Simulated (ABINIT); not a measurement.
# Completion of the band sum in GW: CdTe (F-43m)

Wanted: gap and time of CdTe (F-43m) with truncated and completed band sums.

Calculated with ABINIT 10.8.3; PBE and many-body steps on it, plane waves.

**1. The structure**

It takes space group F-43m (No. 216, cubic). The conventional cell has a = 6.480 Å, b = 6.480 Å, c = 6.480 Å, α = 90.00°, β = 90.00°, γ = 90.00°. Nearest to Cd lie 4 Te at 2.81 Å. Nearest to Te lie 4 Cd at 2.81 Å. Farther neighbours and most contacts between anions are not listed.

The cell and positions come from the Crystallography Open Database and are kept as given unless a step says otherwise. Spin-orbit coupling is left out unless a step names it.

**2. Empty states on the mesh, 4×4×4 mesh, 247 bands**

This step: ABINIT 10.8.3; DFT, PBE, plane waves, norm-conserving pseudopotentials.

The sums over transitions need many empty states on a uniform mesh; this step solves for them.

The input, run.abi:

```
acell 3*1.0 Angstrom
rprim 
  0.000000000000 3.240000000000 3.240000000000
  3.240000000000 0.000000000000 3.240000000000
  3.240000000000 3.240000000000 0.000000000000
ntypat 2
znucl 48 52
natom 2
typat 1 2
xred 
  0.000000000000 0.000000000000 0.000000000000
  0.250000000000 0.250000000000 0.250000000000
pp_dirpath "pseudos"
pseudos "Cd.upf, Te.upf"
ecut 47
ngkpt 4 4 4
nshiftk 1
shiftk 0 0 0
kptopt 1
chksymbreak 0
iscf -2
irdden 1
istwfk *1
nband 247
nbdbuf 22
tolwfr 1e-09
nstep 60
prtvol 0
indata_prefix "in"
outdata_prefix "out"
tmpdata_prefix "tmp"
```

The run is started by

```bash
$ OMP_NUM_THREADS=1 mpirun -n 8 abinit run.abi > log
```

Numbers of over 12 decimals in the logs are rounded to 6 here.

What it wrote:

```text
.Version 10.8.3 of ABINIT. v10.8.2 released Aug 2026.

 Symmetries : space group F-4 3 m (#216); Bravais cF (face-center cubic)
[... echo of the input left out ...]
== DATASET  1 ==================================================================
-   mpi_nproc: 8, omp_nthreads: 1 (-1 if OMP is not activated)

--- !DatasetInfo
iteration_state: {dtset: 1, }
dimensions: {natom: 2, nkpt: 8, mband: 247, nsppol: 1, nspinor: 1, nspden: 1, mpw: 7120, }
cutoff_energies: {ecut:  47.0, pawecutdg:  -1.0, }
[...]
4.44637    4.44637    4.45489    4.46349    4.46349    4.49366    4.50476    4.50476
   4.50476    4.52588    4.53144    4.53144    4.54332    4.54332    4.54334    4.55213
   4.55214    4.55216    4.57616    4.57623    4.57668    4.58216    4.58934
 prteigrs : prtvol=0 or 1, do not print more k-points.

== END DATASET(S) ==============================================================
================================================================================

 -outvars: echo values of variables after computation  --------
            nband         247
             nkpt           8
          spgroup         216
 [... the other variables as echoed above ...]

 Calculation completed.
```

The job ended after 3.3 min (8 MPI ranks of Arm Neoverse N1, shared host; peak memory 0.97 GiB).

This step gave:

* gap: 0.7704 eV
* k of the valence top: 0, 0, 0
* k of the conduction bottom: 0, 0, 0
* least direct gap: 0.7704 eV
* k points computed: 8
* lowest point of the top converged band, above the valence top: 110.3691 eV

On this mesh the gap is 0.770 eV.

The density comes from a self-consistent run that is not shown.

**3. Screening, 4×4×4 mesh, 225 bands, screening to 190.5 eV**

The RPA dielectric matrix is built and inverted for each q.

This step: RPA screening on PBE, plane waves, norm-conserving pseudopotentials.

Edit run.abi of step 2 so:

```diff
@@ -20,10 +20,11 @@
 chksymbreak 0
-iscf -2
-irdden 1
 istwfk *1
-nband 247
-nbdbuf 22
-tolwfr 1e-09
-nstep 60
-prtvol 0
+occopt 1
+irdwfk 1
+optdriver 3
+nband 225
+ecuteps 7
+inclvkb 2
+awtr 1
+symchi 1
 indata_prefix "in"
```

What it wrote:

```text
.Version 10.8.3 of ABINIT. v10.8.2 released Aug 2026.

 Symmetries : space group F-4 3 m (#216); Bravais cF (face-center cubic)
[... echo of the input left out ...]
== DATASET  1 ==================================================================
-   mpi_nproc: 8, omp_nthreads: 1 (-1 if OMP is not activated)

--- !DatasetInfo
iteration_state: {dtset: 1, }
dimensions: {natom: 2, nkpt: 8, mband: 225, nsppol: 1, nspinor: 1, nspden: 1, mpw: 7120, }
cutoff_energies: {ecut:  47.0, pawecutdg:  -1.0, }
electrons: {nelect:   4.40000000E+01, charge:   0.00000000E+00, occopt:   1.00000000E+00, tsmear:   1.00000000E-02, }

 SCREENING: Calculation of the susceptibility and dielectric matrices

 Based on a program developped by R.W. Godby, V. Olevano, G. Onida, and L. Reining.
 Incorporated in ABINIT by V. Olevano, G.-M. Rignanese, and M. Torrent.
.Using double precision arithmetic ; gwpc =  8

[... cell and pseudopotentials left out ...]
--------------------------------------------------------------------------------

 ==== K-mesh for the wavefunctions ====
 Number of points in the irreducible wedge :     8
[... list of points left out ...]
 Together with 24 symmetry operations and time-reversal symmetry
 yields    64 points in the full Brillouin Zone.

 ==== Q-mesh for the screening function ====
 Number of points in the irreducible wedge :     8
[... list of points left out ...]
 Together with 24 symmetry operations and time-reversal symmetry
 yields    64 points in the full Brillouin Zone.

 setmesh: FFT mesh size selected  =    40x   40x   40
          total number of points  =        64000

 vcoul_init : cutoff-mode = AUXILIARY_FUNCTION
 q-points for optical limit:   1
     1)      0.000010    0.000020    0.000030

- screening: taking advantage of time-reversal symmetry
- Maximum band index for partially occupied states nbvw = 22
- Remaining bands to be divided among processors   nbcw = 203
- Number of bands treated by each node ~25

 Number of electrons calculated from density =   44.0000; Expected =   44.0000
 average of density, n =  0.095850
 r_s =    1.3555
 omega_plasma =   29.8642 [eV]

 calculating chi0 at frequencies [eV] :
  1    0.000000E+00    0.000000E+00
  2    0.000000E+00    2.986422E+01

--------------------------------------------------------------------------------
  q-point number  1        q = ( 0.000000, 0.000000, 0.000000) [r.l.u.]
--------------------------------------------------------------------------------
[... chi0 elements left out ...]
 For q-point:  0.000010 0.000020 0.000030
  dielectric constant =  25.8130
  dielectric constant without local fields =  27.0567

  Average fulfillment of the sum rule on Im[epsilon] for q-point    1 :     72.55  [%]
[... wings left out ...]
  q-point number  2        q = ( 0.250000, 0.000000, 0.000000) [r.l.u.]
--------------------------------------------------------------------------------
[... chi0 elements left out ...]
  Average fulfillment of the sum rule on Im[epsilon] for q-point    2 :     80.63  [%]

 [... 6 further q-points ...]
```

Run time: 7.7 min. Hardware: 8 MPI ranks; peak memory 4.3 GiB; 61 min of CPU time.

This step gave:

```
ε∞ with local fields, on this mesh, along the program's q direction : 25.81
the same without local fields                                       : 27.06
plasma frequency                                                    : 29.86 eV
plane waves in the screening matrix                                 : 411
```

Local fields lower ε∞ by 5 %.

**4. 225 bands**

The self-energy is evaluated for the states that the input lists, and the levels follow from it, in one-shot runs by the linearised quasiparticle equation.

This step: G0W0 on PBE, plane waves, norm-conserving pseudopotentials.

Edit run.abi of step 3 so:

```diff
@@ -23,8 +23,15 @@
 irdwfk 1
-optdriver 3
+optdriver 4
 nband 225
+gwcalctyp 0
+ecutsigx 47
+symsigma 1
+nkptgw 1
+kptgw 
+  0.0000000000 0.0000000000 0.0000000000
+bdgw 
+  20 26
 ecuteps 7
-inclvkb 2
-awtr 1
-symchi 1
+irdscr 1
+ppmodel 1
 indata_prefix "in"
```

What it wrote:

```text
.Version 10.8.3 of ABINIT. v10.8.2 released Aug 2026.

 Symmetries : space group F-4 3 m (#216); Bravais cF (face-center cubic)
[... echo of the input left out ...]
== DATASET  1 ==================================================================
-   mpi_nproc: 8, omp_nthreads: 1 (-1 if OMP is not activated)

--- !DatasetInfo
iteration_state: {dtset: 1, }
dimensions: {natom: 2, nkpt: 8, mband: 225, nsppol: 1, nspinor: 1, nspden: 1, mpw: 7120, }
cutoff_energies: {ecut:  47.0, pawecutdg:  -1.0, }
electrons: {nelect:   4.40000000E+01, charge:   0.00000000E+00, occopt:   1.00000000E+00, tsmear:   1.00000000E-02, }

 SIGMA: Calculation of the GW corrections

 Based on a program developped by R.W. Godby, V. Olevano, G. Onida, and L. Reining.
 Incorporated in ABINIT by V. Olevano, G.-M. Rignanese, and M. Torrent.
.Using double precision arithmetic ; gwpc =  8

[... cell and pseudopotentials left out ...]
--------------------------------------------------------------------------------

 ==== K-mesh for the wavefunctions ====
 Number of points in the irreducible wedge :     8
[... list of points left out ...]
 Together with 24 symmetry operations and time-reversal symmetry
 yields    64 points in the full Brillouin Zone.

 ==== Q-mesh for screening function ====
 Number of points in the irreducible wedge :     8
[... list of points left out ...]
 Together with 24 symmetry operations and time-reversal symmetry
 yields    64 points in the full Brillouin Zone.

 vcoul_init : cutoff-mode = AUXILIARY_FUNCTION
 q-points for optical limit:   1
     1)      0.000010    0.000020    0.000030
 setmesh: FFT mesh size selected  =    54x   54x   54
          total number of points  =       157464

 Number of electrons calculated from density =   44.0000; Expected =   44.0000
 average of density, n =  0.095850
 r_s =    1.3555
 omega_plasma =   29.8642 [eV]

 === KS Band Gaps ===
  >>>> For spin  1
   Minimum direct gap =   0.7703 [eV], located at k-point      :   0.0000  0.0000  0.0000
   Fundamental gap    =   0.7703 [eV], Top of valence bands at :   0.0000  0.0000  0.0000
                                       Bottom of conduction at :   0.0000  0.0000  0.0000
 SIGMA fundamental parameters:
 PLASMON POLE MODEL  1
 number of plane-waves for SigmaX                 7119
 number of plane-waves for SigmaC and W            411
 number of plane-waves for wavefunctions          7119
 number of bands                                   225
 number of independent spin polarizations            1
 number of spinorial components                      1
 number of k-points in IBZ                           8
 number of q-points in IBZ                           8
 number of symmetry operations                      24
 number of k-points in BZ                           64
 number of q-points in BZ                           64
 number of frequencies for dSigma/dE                 9
 frequency step for dSigma/dE [eV]                0.25
 number of omega for Sigma on real axis              0
 max omega for Sigma on real axis  [eV]           0.00
 zcut for avoiding poles [eV]                     0.10

 EPSILON^-1 parameters (SCR file):
 dimension of the eps^-1 matrix on file            411
 dimension of the eps^-1 matrix used               411
 number of plane-waves for wavefunctions          7119
 number of bands                                   225
 number of q-points in IBZ                           8
 number of frequencies                               2
 number of real frequencies                          1
 number of imag frequencies                          1

 matrix elements of self-energy operator (all in [eV])

 Perturbative Calculation

--- !SelfEnergy_ee
iteration_state: {dtset: 1, }
kpoint     : [   0.000,    0.000,    0.000, ]
spin       : 1
KS_gap     :    0.770
QP_gap     :    1.544
Delta_QP_KS:    0.773
data: !SigmaeeData |
     Band     E0 <VxcDFT>   SigX SigC(E0)      Z dSigC/dE  Sig(E)    E-E0       E
       20   5.394 -14.421 -16.441   1.200   0.799  -0.252 -15.076  -0.655   4.739
       21   5.394 -14.421 -16.441   1.200   0.799  -0.252 -15.076  -0.655   4.739
       22   5.394 -14.421 -16.441   1.200   0.799  -0.252 -15.076  -0.655   4.739
       23   6.164 -11.984  -8.100  -3.738   0.811  -0.233 -11.865   0.118   6.283
       24  10.016 -10.133  -5.910  -4.158   0.805  -0.242 -10.081   0.052  10.068
       25  10.016 -10.133  -5.910  -4.158   0.805  -0.242 -10.081   0.052  10.068
       26  10.016 -10.133  -5.910  -4.158   0.805  -0.242 -10.081   0.052  10.068

== END DATASET(S) ==============================================================
================================================================================

 -outvars: echo values of variables after computation  --------
           etotal      0.0000000000E+00
            nband         225
             nkpt           8
          spgroup         216
 [... the other variables as echoed above ...]

 Calculation completed.
```

The job ended after 34 s (8 MPI ranks; peak memory 3.6 GiB).

This step gave:

```yaml
g0w0_gap_on_the_points_computed: 1.544 eV
starting_gap_on_the_mesh: 0.7704 eV
k_of_the_valence_top: 0, 0, 0
k_of_the_conduction_bottom: 0, 0, 0
z_at_the_valence_top: 0.799
z_at_the_conduction_bottom: 0.811
least_direct_g0w0_gap_on_the_computed_points: 1.544 eV
```

The gap on the mesh goes from 0.77 eV to 1.54 eV, a correction of +0.77 eV.

**5. Screening, 4×4×4 mesh, 40 bands, screening to 190.5 eV**

This step: RPA screening on PBE, plane waves, norm-conserving pseudopotentials.

Edit run.abi of step 4 so:

```diff
@@ -23,15 +23,8 @@
 irdwfk 1
-optdriver 4
-nband 225
-gwcalctyp 0
-ecutsigx 47
-symsigma 1
-nkptgw 1
-kptgw 
-  0.0000000000 0.0000000000 0.0000000000
-bdgw 
-  20 26
+optdriver 3
+nband 40
 ecuteps 7
-irdscr 1
-ppmodel 1
+inclvkb 2
+awtr 1
+symchi 1
 indata_prefix "in"
```

What it wrote:

```text
.Version 10.8.3 of ABINIT. v10.8.2 released Aug 2026.

 Symmetries : space group F-4 3 m (#216); Bravais cF (face-center cubic)
[... echo of the input left out ...]
== DATASET  1 ==================================================================
-   mpi_nproc: 8, omp_nthreads: 1 (-1 if OMP is not activated)

--- !DatasetInfo
iteration_state: {dtset: 1, }
dimensions: {natom: 2, nkpt: 8, mband: 40, nsppol: 1, nspinor: 1, nspden: 1, mpw: 7120, }
cutoff_energies: {ecut:  47.0, pawecutdg:  -1.0, }
electrons: {nelect:   4.40000000E+01, charge:   0.00000000E+00, occopt:   1.00000000E+00, tsmear:   1.00000000E-02, }

 SCREENING: Calculation of the susceptibility and dielectric matrices

 Based on a program developped by R.W. Godby, V. Olevano, G. Onida, and L. Reining.
 Incorporated in ABINIT by V. Olevano, G.-M. Rignanese, and M. Torrent.
.Using double precision arithmetic ; gwpc =  8

[... cell and pseudopotentials left out ...]
--------------------------------------------------------------------------------

 ==== K-mesh for the wavefunctions ====
 Number of points in the irreducible wedge :     8
[... list of points left out ...]
 Together with 24 symmetry operations and time-reversal symmetry
 yields    64 points in the full Brillouin Zone.

 ==== Q-mesh for the screening function ====
 Number of points in the irreducible wedge :     8
[... list of points left out ...]
 Together with 24 symmetry operations and time-reversal symmetry
 yields    64 points in the full Brillouin Zone.

 setmesh: FFT mesh size selected  =    40x   40x   40
          total number of points  =        64000

 vcoul_init : cutoff-mode = AUXILIARY_FUNCTION
 q-points for optical limit:   1
     1)      0.000010    0.000020    0.000030

- screening: taking advantage of time-reversal symmetry
- Maximum band index for partially occupied states nbvw = 22
- Remaining bands to be divided among processors   nbcw = 18
- Number of bands treated by each node ~2

 Number of electrons calculated from density =   44.0000; Expected =   44.0000
 average of density, n =  0.095850
 r_s =    1.3555
 omega_plasma =   29.8642 [eV]

 calculating chi0 at frequencies [eV] :
  1    0.000000E+00    0.000000E+00
  2    0.000000E+00    2.986422E+01

--------------------------------------------------------------------------------
  q-point number  1        q = ( 0.000000, 0.000000, 0.000000) [r.l.u.]
--------------------------------------------------------------------------------
[... chi0 elements left out ...]
 For q-point:  0.000010 0.000020 0.000030
  dielectric constant =  25.4174
  dielectric constant without local fields =  26.9033

  Average fulfillment of the sum rule on Im[epsilon] for q-point    1 :     15.71  [%]
[... wings left out ...]
  q-point number  2        q = ( 0.250000, 0.000000, 0.000000) [r.l.u.]
--------------------------------------------------------------------------------
[... chi0 elements left out ...]
  Average fulfillment of the sum rule on Im[epsilon] for q-point    2 :     26.21  [%]

 [... 6 further q-points ...]
```

Wall time 51 s (8 MPI ranks); peak memory 2.7 GiB; 6.3 min of CPU time.

Numbers from this step:

```
ε∞ with local fields, on this mesh, along the program's q direction : 25.42
the same without local fields                                       : 26.90
plasma frequency                                                    : 29.86 eV
plane waves in the screening matrix                                 : 411
```

(Continued in part 2 of 2.)

[Paths, hosts, dates, memory and timing lines, banners, echoed tables and standing remarks are left out of the program output.]

[Logs are printed without paths, hosts, clocks, repeated set-up lines and the standing remarks that a program may print on its own settings, such as how far it seeks lower states.]

[Runs of the session that timed out or met a known fault of the program may be left out.]

[Hosts, paths, dates, database ids (printed as entryN), source tags and the programs' standing remarks are cut or masked in the printed files.]

[G0W0 gaps are taken among the corrected bands and points alone; a level outside them can change the order at an edge.]

[Where the unnamed code stands beside ABINIT at settings called matched, ABINIT's density can come from a denser mesh and the files from another edition; pairs whose starting gaps differed by over 0.03 eV were left out, so agreement reads better than it is.]
